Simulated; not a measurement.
# Collinear magnetic orders of EuFe2As2

Does EuFe2As2 prefer parallel or opposed moments?

Calculated with an electronic-structure code; PBEsol with U = 6 eV on Eu f; plane-wave spin-polarised DFT, collinear, default PAW files, self-consistent single point.

### Step 1. The starting structure

It takes space group Fmmm (No. 69, orthorhombic). The conventional cell has a = 5.498 Å, b = 5.555 Å, c = 12.059 Å, α = 90.00°, β = 90.00°, γ = 90.00°. Nearest to Eu lie 8 As at 3.21 to 3.23 Å. Nearest to Fe lie 4 As at 2.38 Å. Nearest to As lie 4 Fe at 2.38 Å and 4 Eu at 3.21 to 3.23 Å. Farther neighbours are not listed.

As a file:

```cif
data_structure
_symmetry_space_group_name_H-M 'Fmmm'
_symmetry_Int_Tables_number 69
_cell_length_a 5.4983
_cell_length_b 5.5546
_cell_length_c 12.0590
_cell_angle_alpha 90.000
_cell_angle_beta 90.000
_cell_angle_gamma 90.000
_cell_volume 368.29
loop_
_atom_site_label
_atom_site_type_symbol
_atom_site_symmetry_multiplicity
_atom_site_Wyckoff_symbol
_atom_site_fract_x
_atom_site_fract_y
_atom_site_fract_z
_atom_site_occupancy
Eu1 Eu 4 a 0.00000 0.00000 0.00000 1
Fe1 Fe 8 f 0.75000 0.25000 0.25000 1
As1 As 8 i 0.00000 0.00000 0.36320 1
```

### Step 2. Start 1: ferro +++

The first start has every moment pointing the same way.

input.yaml reads:

```yaml
crystal:
  lattice:
    - [0.0, 2.7773, 6.0295]
    - [2.74915, 0.0, 6.0295]
    - [2.74915, 2.7773, 0.0]
  atoms:
    - { symbol: Eu, position: [0.0, 0.0, 0.0], spin: 7.0 }
    - { symbol: Fe, position: [0.75, 0.75, 0.75], spin: 2.8 }
    - { symbol: Fe, position: [0.25, 0.25, 0.25], spin: 2.8 }
    - { symbol: As, position: [0.3632, 0.3632, 0.6368] }
    - { symbol: As, position: [0.6368, 0.6368, 0.3632] }
magnetization:
  spin_polarized: true
kpoints:
  mp_grid: { grid: [10, 10, 10] }
hamiltonian:
  xc: pbesol
  hubbard:
    sites: [{ species: Eu, l: f, u_eff: 6.0 }]
    projectors: ortho-atomic
scf:
  occupations: { method: fermi_dirac, width: 0.1 }
  lower_state_search: "off"
checkpoint:
  write: ground.run
  compress: false
  write_wavefunctions: false
  write_every: 100000
output:
  write_density: true
  write_potential: true
  elf: true
  volumetric_format: npy
```

On the command line:

```
dft run input.yaml --threads 4 --pin off --max-ram 8192MiB --backend cpu --events-out ev --progress --plain --runs-dir out
```

Numbers of over 12 decimals in the logs are rounded to 6 here.

Output:

```text
Engine: dft, aarch64-unknown-linux-gnu
Pseudopotentials: kind: paw
Pseudopotential: Eu, paw, valence charge 17, recommended cutoff 420 eV (normal), Eu.paw
Pseudopotential: Fe, paw, valence charge 16, recommended cutoff 420 eV (normal), Fe.paw
Pseudopotential: As, paw, valence charge 15, recommended cutoff 420 eV (normal), As.paw
Functional definition: PBEsol
  exchange = pbesol_x
  correlation = pbesol_c
Crystal: 5 atoms, lattice volume = 92.073 Å³
Basis set: ecut = 420 eV, 1805 PW (Γ)
Bands: 55, of which v1, the nominal top of the filled ones, is band 40 counted from 1 (39 counted from 0)
Symmetry: 8 space group operations
Space group: Fmmm (ITA 69), of the structure as read, at distance tolerance 4.5e-5 Å
Magnetic group: BNS 69.521 (UNI 619), of the structure as read, at distance tolerance 4.5e-5 Å
k-points: 171 of 1000
Non-local potential: Eu, projectors of the file, l = 0: 3, l = 1: 2, l = 2: 2, l = 3: 3
Non-local potential: Fe, projectors of the file, l = 0: 3, l = 1: 2, l = 2: 3, l = 3: 1
Non-local potential: As, projectors of the file, l = 0: 2, l = 1: 2, l = 2: 3, l = 3: 1
PAW form: soft (Blöchl's): semilocal exchange-correlation on the pseudo side does not see the compensation charge
PAW frozen core: Eu, regenerated for the run's functional, and the local potential with it (the file was generated under x = pbe(κ = 0.804, μ = 0.219515), c = pbe(β = 0.066725))
PAW frozen core: Fe, regenerated for the run's functional, and the local potential with it (the file was generated under x = pbe(κ = 0.804, μ = 0.219515), c = pbe(β = 0.066725))
PAW frozen core: As, regenerated for the run's functional, and the local potential with it (the file was generated under x = pbe(κ = 0.804, μ = 0.219515), c = pbe(β = 0.066725))
PAW one-centre angular grid: Eu, 590 points (default); XC on 64 Gauss nodes
PAW one-centre angular grid: Fe, 590 points (default); XC on 64 Gauss nodes
PAW one-centre angular grid: As, 590 points (default); XC on 64 Gauss nodes
Initial density: superposition of atomic densities (chi_scale 0.1, normalization cell)
Starting moments: Σ|m| = 12.6 μB on 3 of 5 sites
Initial wavefunctions: pseudopotential atomic-orbital guess
Functional: x = pbesol(κ = 0.804, μ = 0.123457), c = pbesol(β = 0.046)
SCF iter   1: F=—  HF=-27188.959463 eV  |F-HF|=—  |Δ(HF+E_count)|=         —  Δρ=2.15e-1 (↑2.15e-1 ↓1.73e-1)  dr2=8.18e0  dr2_m=3.09e1  M=10.967 μB ∫|m|=11.272 μB  β_m=0.30  ethr=3.10e-3  ⟨swp⟩=5.9  Hψ=63098  notcnv=0  defer=48
preconditioner: auto → Kerker (q_TF=auto, 2.660 Å⁻¹)  [metal: Δε(μ)=0.002 eV  Ē_g=10.246 eV  σ=0.100 eV  W_gap=0.00  n_scr=32 (ndim 8)  ℏωp=24.8 eV  f_vac=0.000  D(μ)=6.20/eV (n_scr^D=62)]
spin=Collinear: Kerker preconditioning applied to the charge; magnetization (m = ρ↑ − ρ↓) channel mixes plain (no charge-response kernel on spin).
SCF iter   2: F=—  HF=-27189.661521 eV  |F-HF|=—  |Δ(HF+E_count)|=   7.02e-1  Δρ=1.49e-1 (↑1.49e-1 ↓1.15e-1)  dr2=1.81e0  dr2_m=1.44e1  M=11.381 μB ∫|m|=11.666 μB  β_m=0.30  ethr=3.10e-3  ⟨swp⟩=3.2  Hψ=35423  notcnv=0  defer=1628
SCF iter   3: F=—  HF=-27190.160984 eV  |F-HF|=—  |Δ(HF+E_count)|=   4.99e-1  Δρ=1.01e-1 (↑1.01e-1 ↓8.40e-2)  dr2=1.45e0  dr2_m=7.13e0  M=10.976 μB ∫|m|=11.326 μB  β_m=0.30  ethr=2.30e-3  ⟨swp⟩=3.2  Hψ=31073  notcnv=0  defer=1786
SCF iter   4: F=—  HF=-27190.275337 eV  |F-HF|=—  |Δ(HF+E_count)|=   1.14e-1  Δρ=6.31e-2 (↑5.53e-2 ↓6.31e-2)  dr2=2.64e-1  dr2_m=2.94e0  M=11.003 μB ∫|m|=11.359 μB  β_m=0.30  ethr=1.84e-3  ⟨swp⟩=3.2  Hψ=33484  notcnv=0  defer=1769
SCF iter   5: F=—  HF=-27190.602978 eV  |F-HF|=—  |Δ(HF+E_count)|=   3.28e-1  Δρ=6.15e-2 (↑6.15e-2 ↓4.26e-2)  dr2=3.14e-1  dr2_m=2.27e0  M=11.068 μB ∫|m|=11.433 μB  β_m=0.30  ethr=3.34e-4  ⟨swp⟩=3.7  Hψ=40046  notcnv=0  defer=1792
SCF iter   6: F=—  HF=-27190.479056 eV  |F-HF|=—  |Δ(HF+E_count)|=   1.24e-1  Δρ=3.26e-2 (↑3.07e-2 ↓3.26e-2)  dr2=1.00e-2  dr2_m=8.42e-1  M=10.975 μB ∫|m|=11.355 μB  β_m=0.30  ethr=3.34e-4  ⟨swp⟩=3.4  Hψ=36776  notcnv=0  defer=1764
SCF iter   7: F=—  HF=-27190.515949 eV  |F-HF|=—  |Δ(HF+E_count)|=   3.69e-2  Δρ=2.41e-2 (↑2.10e-2 ↓2.41e-2)  dr2=2.56e-2  dr2_m=4.27e-1  M=10.843 μB ∫|m|=11.244 μB  β_m=0.30  ethr=1.27e-5  ⟨swp⟩=2.5  Hψ=38588  notcnv=0  defer=1739
SCF iter   8: F=—  HF=-27190.534192 eV  |F-HF|=—  |Δ(HF+E_count)|=   1.82e-2  Δρ=1.75e-2 (↑1.69e-2 ↓1.75e-2)  dr2=6.12e-3  dr2_m=2.49e-1  M=10.795 μB ∫|m|=11.204 μB  β_m=0.30  ethr=1.27e-5  ⟨swp⟩=1.8  Hψ=24435  notcnv=0  defer=1725
SCF iter   9: F=—  HF=-27190.549407 eV  |F-HF|=—  |Δ(HF+E_count)|=   1.52e-2  Δρ=1.29e-2 (↑1.11e-2 ↓1.29e-2)  dr2=7.71e-3  dr2_m=1.21e-1  M=10.769 μB ∫|m|=11.179 μB  β_m=0.30  ethr=7.74e-6  ⟨swp⟩=2.0  Hψ=30960  notcnv=0  defer=1725
Mixer restart at iter 9: flushing history
spin-set hold released at iteration 9 (site moments contracting): the magnetisation degrees of freedom join the quasi-Newton model from the next iteration; the mixer history was flushed
[...]
SCF iter  28: F=—  HF=-27190.673941 eV  |F-HF|=—  |Δ(HF+E_count)|=   5.06e-7  Δρ=1.22e-4 (↑1.22e-4 ↓5.74e-5)  dr2=2.90e-5  dr2_m=1.60e-6  M=8.451 μB ∫|m|=8.735 μB  β_m=0.88  ethr=1.99e-8  ⟨swp⟩=2.4  Hψ=31401  notcnv=0  defer=1664
SCF iter  29: F=—  HF=-27190.673942 eV  |F-HF|=—  |Δ(HF+E_count)|=   1.10e-6  Δρ=2.49e-5 (↑2.49e-5 ↓1.45e-5)  dr2=5.27e-7  dr2_m=2.06e-7  M=8.445 μB ∫|m|=8.729 μB  β_m=0.94  ethr=1.99e-8  ⟨swp⟩=1.5  Hψ=19201  notcnv=0  defer=1664
SCF iter  30: F=—  HF=-27190.673943 eV  |F-HF|=—  |Δ(HF+E_count)|=   3.07e-7  Δρ=1.46e-5 (↑6.60e-6 ↓1.46e-5)  dr2=2.80e-7  dr2_m=2.62e-8  M=8.444 μB ∫|m|=8.727 μB  β_m=0.84  ethr=6.67e-10  ⟨swp⟩=2.3  Hψ=29828  notcnv=0  defer=1664
iter 31 met the thresholds in force, and the SCF goes on: an eigenvalue changes by 0.66 meV, over its tolerance of 0.50 meV (output.eigenvalues, Limitations)
SCF iter  31: F=-27190.673943 eV  HF=-27190.673943 eV  |F-HF|=2.21e-8  |Δ(HF+E_count)|=   5.40e-8  Δρ=4.66e-6 (↑2.34e-6 ↓4.66e-6)  dr2=2.56e-8  dr2_m=4.21e-9  M=8.444 μB ∫|m|=8.727 μB  β_m=0.92  ethr=1.27e-10  ⟨swp⟩=10.0  Hψ=79671  notcnv=0
iter 32 met the thresholds in force, and the SCF goes on: an eigenvalue changes by 0.52 meV, over its tolerance of 0.50 meV (output.eigenvalues, Limitations)
SCF iter  32: F=-27190.673943 eV  HF=-27190.673943 eV  |F-HF|=1.34e-8  |Δ(HF+E_count)|=   1.17e-9  Δρ=2.23e-6 (↑1.57e-6 ↓2.23e-6)  dr2=1.38e-8  dr2_m=2.29e-10  M=8.444 μB ∫|m|=8.727 μB  β_m=1.00  ethr=3.24e-11  ⟨swp⟩=2.2  Hψ=48224  notcnv=0
Mixer restart at iter 32: flushing history
SCF iter  33: F=-27190.673941 eV  HF=-27190.673943 eV  |F-HF|=1.91e-6  |Δ(HF+E_count)|=   1.43e-7  Δρ=2.61e-5 (↑1.38e-5 ↓2.61e-5)  dr2=1.97e-6  dr2_m=3.89e-8  M=8.443 μB ∫|m|=8.727 μB  β_m=1.00  ethr=1.75e-11  ⟨swp⟩=3.0  Hψ=33263  notcnv=0  κ⁻¹=1.0e0(r=1)
SCF iter  34: F=-27190.673943 eV  HF=-27190.673943 eV  |F-HF|=9.09e-10  |Δ(HF+E_count)|=   1.44e-7  Δρ=7.08e-7 (↑7.08e-7 ↓6.42e-7)  dr2=1.11e-9  dr2_m=8.11e-11  M=8.443 μB ∫|m|=8.727 μB  ethr=1.75e-11  ⟨swp⟩=1.8  Hψ=57091  notcnv=0
SCF 1 converged in 34 iterations: F = -27190.673943 eV  dr2 = 1.11e-9
  greatest PAW one-centre occupation: 1.001 electrons in one spin orbital (limit 2), on the Fe atom at site 2 (counted from 0), in its partial waves of l = 1
SCF converged after 34 iterations
an eigenvalue changed by more than its tolerance at an iteration that met the thresholds in force, so the SCF went on 2 times, its first undamped step at iteration 32: the last check found none over its tolerance
Magnetization: 8.4435 μB (43.7217 up, 35.2783 down)
Absolute magnetization: 8.7229 μB (∫|ρ↑−ρ↓|, with the PAW one-centre terms)
Spin contamination: 0.0432 ħ² per cell (⟨S²⟩ above its minimum at these occupations)
Per-site moments (μB) at R_I (Å): [(6.929509, 1.322527), (0.692162, 0.983209), (0.692162, 0.983209), (-0.046975, 0.983209), (-0.046975, 0.983209)]
Free energy (F): -27190.673943 eV
Harris-Foulkes:  -27190.673943 eV  (|F-HF|=9.09e-10)
Internal energy: -27190.509140 eV  (E = F + TS)
E sigma→0 (E₀):  -27190.591542 eV
Entropy (-TS):   -0.164802 eV (-32.960 meV/atom)
Fermi energy:    13.704654 eV
--- Per-component energies (eV) ---
  E_band       = -905.234169
  E_kinetic    = 1263.844457
  E_local      = -10754.992322  (includes V_loc(G=0)·N_el)
  E_nonlocal   = -412.496865
  E_hartree    = 5024.114023
  E_xc         = -567.486643
  E_vxc        = -663.851605  (∫ρ·V_xc dr)
  E_hubbard    = 0.216565  (on-site DFT+U / exact-exchange correction)
  E_vhub       = -20.414837  (the Hubbard potential's part of the band-sum identity)
  E_paw        = -12548.910659  (= ΣΔE_a)
  E_vpaw       = -365.552308  (= ΣTr[D̂ρ^β])
  E_aug_tail   = 0.001719  (compensation charges beyond the density's cutoff)
  E_ewald      = -9197.677509
  E_core_change = 2.878092  (= ΣΔE_core)
  E_smearing   = -0.164802  (= −TS)
  E_closure    = 0.000000  (closes the sum)
  Σ components = -27190.673943   (vs F -27190.673943, Δ=0.00e0)
--- Band table (eV; the first three rows and the last of 342) ---
  k-point 0 ↑: bands = [... 36 lower, 11.9001, 11.9048, 12.4448, 12.8547, 13.2413, 13.2608, 13.2849, 13.7696, ... 11 higher]
  k-point 1 ↑: bands = [... 36 lower, 11.8731, 11.9067, 12.4891, 12.7803, 13.1852, 13.2080, 13.2316, 13.7402, ... 11 higher]
  k-point 2 ↑: bands = [... 36 lower, 11.8917, 11.9262, 12.5202, 12.7206, 13.0181, 13.0642, 13.0960, 13.5711, ... 11 higher]
  k-point 170 ↓: bands = [... 36 lower, 14.1574, 14.5531, 15.3753, 16.1957, 16.2568, 17.2687, 18.8374, 18.9983, ... 11 higher]
Occupation matrices written to <dir>
```

It took 95 s on 4 threads of Arm Neoverse V2, shared host; peak memory 1.6 GiB.

Site moment by atom:

| atom | site moment (μB) |
| --- | --- |
| Eu1 | 6.93 |
| Fe2 | 0.69 |
| Fe3 | 0.69 |
| As4 | -0.05 |
| As5 | -0.05 |

The run ends ferromagnetic, with moments up to 6.93 μB.

Spin density in the ac plane of the conventional cell at fractional y = 0.000, with atoms of Eu and As within 0.2 Å of it.

Ten even steps from '_' (0 e/Å³) to '@' (12 e/Å³), each cell a mean:
```
**::________________________==
______________________________
______________________________
______________________________
______________________________
______________________________
______________________________
______________________________
______________________________
______________________________
______________..______________
____________--@@**..__________
____________::**==____________
______________________________
______________________________
______________________________
______________________________
______________________________
______________________________
______________________________
______________________________
______________________________
..____________________________
@@--______________________..##
```
Columns run along a (5.5 Å), rows up along c (12.1 Å), edges of the conventional cell, whose origin can differ from the input's. Atoms in or near the plane, at fractional coordinates: Eu at (0.00, 0.00), Eu at (0.50, 0.50), As at (0.00, 0.36), As at (0.50, 0.86), As at (0.50, 0.14), As at (0.00, 0.64).

Valence density in the ac plane of the conventional cell at fractional y = 0.000, with atoms of Eu and As within 0.2 Å of it. It is the smooth field of the valence electrons, not physical close to the nuclei.

Ten steps, logarithmic in the rise over the least value, from '0' (0 e/Å³) to '9' (26 e/Å³), each cell a mean:
```
763100010000257
431001233110124
000012687410000
000013798421000
000012344211000
000111111111100
111110000001111
642100000001136
973100000001259
752100111000136
211002455310012
000014687520000
100013677520001
321001344210123
862100000000148
973100000001258
432100000001124
111110000011111
000111121111000
000012466311000
000013799520000
110012576310001
542001122100135
864100000000257
```
Columns run along a (5.5 Å), rows up along c (12.1 Å), edges of the conventional cell, whose origin can differ from the input's. Atoms in or near the plane, at fractional coordinates: Eu at (0.00, 0.00), Eu at (0.50, 0.50), As at (0.00, 0.36), As at (0.50, 0.86), As at (0.50, 0.14), As at (0.00, 0.64).

ELF in the ac plane of the conventional cell at fractional y = 0.000, with atoms of Eu and As within 0.2 Å of it. It is the smooth field of the valence electrons, not physical close to the nuclei.

Ten even steps from '_' (0.07) to '@' (0.75), each cell a mean:
```
++@@%%::__--++****++::__++@@##
%%##--__==%%%%%%%%%%**....++%%
..____::##%%++--==##%%++..__..
____::==####==::::**##**--..__
..::::==**##**++**##**==--::..
--------==++++++++++====------
****++==----::::::----==++****
==**##**==::......::--++####++
..==####==..________::**%%**::
++##%%**..__::----..__==%%%%++
%%%%##::..++@@@@@@##::..++%%%%
====::__--@@%%::++@@**__..--==
**++--__::%%@@++##@@++__::++**
%%%%%%==__--##%%%%++....**%%%%
--++%%##::____....__..++%%##==
::==####==..______..--**##**::
++**##**==::::....::--++**##**
++++====--------------====++++
::::----==++********++==----::
....::==**##**==++####++--::..
____..==####==..::**%%**::____
--::__..**%%##++**%%%%--__..--
@@@@++..::##%%%%%%%%++__::%%@@
::%%@@::__::======--..__**@@++
```
Columns run along a (5.5 Å), rows up along c (12.1 Å), edges of the conventional cell, whose origin can differ from the input's. Atoms in or near the plane, at fractional coordinates: Eu at (0.00, 0.00), Eu at (0.50, 0.50), As at (0.00, 0.36), As at (0.50, 0.86), As at (0.50, 0.14), As at (0.00, 0.64).

### Step 3. Start 2: ferri ++−

Opposed moments come next; the k mesh has the same density, so that energies compare.

input.yaml, the sections that differ from step 2:

```yaml
crystal:
  lattice:
    - [0.0, 2.7773, 6.0295]
    - [2.74915, 0.0, 6.0295]
    - [2.74915, 2.7773, 0.0]
  atoms:
    - { symbol: Eu, position: [0.0, 0.0, 0.0], spin: 7.0 }
    - { symbol: Fe, position: [0.75, 0.75, 0.75], spin: 2.8 }
    - { symbol: Fe, position: [0.25, 0.25, 0.25], spin: -2.8 }
    - { symbol: As, position: [0.3632, 0.3632, 0.6368] }
    - { symbol: As, position: [0.6368, 0.6368, 0.3632] }
# magnetization, kpoints, hamiltonian, scf, checkpoint: as in step 2
# output: removed
```

Output:

```text
[...]
Crystal: 5 atoms, lattice volume = 92.073 Å³
Basis set: ecut = 420 eV, 1805 PW (Γ)
Bands: 55, of which v1, the nominal top of the filled ones, is band 40 counted from 1 (39 counted from 0)
Symmetry: 4 space group operations
[...]
k-points: 171 of 1000 (time reversal used)
[...]
Starting moments: Σ|m| = 12.6 μB on 3 of 5 sites
[...]
SCF iter   1: F=—  HF=-27189.343167 eV  |F-HF|=—  |Δ(HF+E_count)|=         —  Δρ=2.20e-1 (↑2.20e-1 ↓1.70e-1)  dr2=9.17e0  dr2_m=3.12e1  M=7.198 μB ∫|m|=11.100 μB  β_m=0.30  ethr=3.10e-3  ⟨swp⟩=5.9  Hψ=63677  notcnv=0  defer=69
[...]
SCF iter  24: F=-27190.730779 eV  HF=-27190.730779 eV  |F-HF|=1.49e-8  |Δ(HF+E_count)|=  5.28e-10  Δρ=2.94e-6 (↑2.88e-6 ↓2.94e-6)  dr2=1.66e-8  dr2_m=4.09e-9  M=7.123 μB ∫|m|=10.630 μB  ethr=1.27e-10  ⟨swp⟩=10.0  Hψ=73299  notcnv=0
SCF 1 converged in 24 iterations: F = -27190.730779 eV  dr2 = 1.66e-8
[...]
SCF converged after 24 iterations
Magnetization: 7.1231 μB (43.0616 up, 35.9384 down)
Absolute magnetization: 10.6322 μB (∫|ρ↑−ρ↓|, with the PAW one-centre terms)
[...]
Per-site moments (μB) at R_I (Å): [(6.929137, 1.322527), (1.592875, 0.983209), (-1.563757, 0.983209), (-0.016360, 0.983209), (-0.016360, 0.983209)]
Free energy (F): -27190.730779 eV
[...]
Internal energy: -27190.561749 eV  (E = F + TS)
E sigma→0 (E₀):  -27190.646264 eV
Entropy (-TS):   -0.169031 eV (-33.806 meV/atom)
Fermi energy:    13.788785 eV
[...]
Occupation matrices written to <dir>
```

Elapsed: 93 s, on 4 threads; peak memory 1.6 GiB.

Site moment by atom:

| atom | site moment (μB) |
| --- | --- |
| Eu1 | 6.93 |
| Fe2 | 1.59 |
| Fe3 | -1.56 |
| As4 | -0.02 |
| As5 | -0.02 |

The run ends ferrimagnetic, with moments up to 6.93 μB, 11.4 meV an atom below the first run in free energy.

### Step 4. Run 3 (antiferro q=(0,1/2,1/2) +−+−−+)

Wavevectors q are in fractions of the reciprocal vectors of the first cell as typed.

The cell is doubled to 10 atoms to hold this order.

input.yaml, the sections that differ from step 3:

```yaml
crystal:
  lattice:
    - [0.0, 2.7773, 6.0295]
    - [5.4983, 0.0, 12.059]
    - [5.4983, 2.7773, 6.0295]
  atoms:
    - { symbol: Eu, position: [0.0, 0.0, 0.0], spin: 7.0 }
    - { symbol: Eu, position: [0.0, 0.5, 0.0], spin: -7.0 }
    - { symbol: Fe, position: [0.75, 0.0, 0.75], spin: 2.8 }
    - { symbol: Fe, position: [0.75, 0.5, 0.75], spin: -2.8 }
    - { symbol: Fe, position: [0.25, 0.0, 0.25], spin: -2.8 }
    - { symbol: Fe, position: [0.25, 0.5, 0.25], spin: 2.8 }
    - { symbol: As, position: [0.3632, 0.8632, 0.6368] }
    - { symbol: As, position: [0.3632, 0.3632, 0.6368] }
    - { symbol: As, position: [0.6368, 0.1368, 0.3632] }
    - { symbol: As, position: [0.6368, 0.6368, 0.3632] }
kpoints:
  mp_grid: { grid: [10, 5, 10] }
# magnetization, hamiltonian, scf, checkpoint: as in step 3
```

Output:

```text
[...]
Free energy (F): -54381.633651 eV
[...]
Internal energy: -54381.426526 eV  (E = F + TS)
E sigma→0 (E₀):  -54381.530088 eV
Entropy (-TS):   -0.207125 eV (-20.713 meV/atom)
Fermi energy:    13.766036 eV
[...]
Occupation matrices written to <dir>
[key lines of the parts left out:]
SCF converged after 17 iterations
Magnetization: 0.0000 μB (79.0000 up, 79.0000 down)
```

Elapsed: 78 s, on 4 threads; peak memory 2.8 GiB.

Site moment by atom:

| atom | site moment (μB) |
| --- | --- |
| Eu1 | 6.91 |
| Eu2 | -6.91 |
| Fe3 | 1.80 |
| Fe4 | -1.80 |
| Fe5 | -1.80 |
| Fe6 | 1.80 |
| As7 | 0.00 |
| As8 | 0.00 |
| As9 | 0.00 |
| As10 | 0.00 |

The run ends antiferromagnetic, with moments up to 6.91 μB, 28.6 meV an atom below the first run in free energy.

[end of part 1 of 2]

[Logs and program files are shortened in this print: banners, set-up blocks, solver, clock and traceback lines can be left out without a mark of their own.]

[Logs are printed without paths, hosts, clocks, repeated set-up lines and the standing remarks that a program may print on its own settings, such as how far it seeks lower states.]

[Hosts, paths, dates, database ids (printed as entryN), source tags and the programs' standing remarks are cut or masked in the printed files.]

[Where a cell is said to come from a database of computed structures, the database is the Materials Project.]
